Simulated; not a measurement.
## TaC (Fm-3m): stress along the axis against strain, fitted and tested on a withheld row

The database entry behind the starting cell differs from later determinations by our own check (0.1 to 0.3 % short, probably kX units), so it need not match the best structure at ambient conditions.

System: TaC (Fm-3m), 1 C and 1 Ta in the cell. From the study “TaC (Fm-3m) under uniaxial strain along [001]”.

Method: DFT PBEsol, scalar-relativistic, plane waves, PAW; PAW set soft_1. Settings shared by all rows: cutoff 420 eV, 16×16×16 k-mesh. Spin-orbit coupling is left out, which can matter for the heavy elements here. The runs are without spin polarisation, although the cell has an odd electron count. The PAW files were made for PBE; the program adapts parts of them to the functional of the run, but their partial waves stay those of PBE, an approximation that was not tested in this session. Only the zone centre was solved, so an instability at another wavevector cannot show here.

Stress is positive in compression; energies are extrapolated to zero smearing, and E0 is that at rest; the edges not held and the atoms are relaxed in each cell; all runs use 16×16×16 k points and Methfessel-Paxton smearing of 0.2 eV.

The table, with one value held back:

```csv
strain (%),stress along the axis (GPa)
-4,37.28
-3,27.29
-2,17.64
-1,8.45
0,0.00
1,-7.66
2,-14.33
3,-19.86
4,?
```

Q: Fit the rows given and predict the stress along the axis at strain = 4 %.

**Law.** Hooke's law makes the stress proportional to the strain at first, and higher-order elasticity bends the line, so a cubic is fitted; stress is positive in compression. In symbols, σ = c0 + c1 x + c2 x² + c3 x³, x in %, with stress along the axis in GPa.

**Fit.** Least squares on 8 rows gives c0 = -0.0068398, c1 = -8.0968, c2 = 0.41331 and c3 = 0.026692.

```csv
strain (%),computed,fit,computed − fit
-4,37.28,37.285,-0.005
-3,27.29,27.283,0.007
-2,17.64,17.626,0.014
-1,8.45,8.477,-0.027
0,0.00,-0.007,0.007
1,-7.66,-7.664,0.004
2,-14.33,-14.334,0.004
3,-19.86,-19.857,-0.003
```

The slope at zero strain gives a Young’s modulus of −100 c1 = 810 GPa along [001].

**Prediction.** At strain = 4 % the law predicts -24.073 GPa. The computed value is -24.46 GPa, 0.387 below the prediction (1.6 % of it). The row lies beyond the fitted rows, so this is an extrapolation. The miss is 34 times the rms residual of the fit, 0.011.

Measured cost of this study's runs, whether or not they are used above (PBEsol, TaC, 2 atoms, k-mesh 16×16×16, cutoff 420 eV), all on 4 threads of Intel Xeon at 2.50GHz (Skylake/Cascade Lake), shared host:

| run | runs | wall time |
| --- | --- | --- |
| cell relaxation | 10 | 13 to 26 s each |
| DFPT phonons | 9 | 30 to 68 s each |

[Logs are printed without paths, hosts, clocks, repeated set-up lines and the standing remarks that a program may print on its own settings, such as how far it seeks lower states.]

[Hosts, paths, dates, database ids (printed as entryN), source tags and the programs' standing remarks are cut or masked in the printed files.]
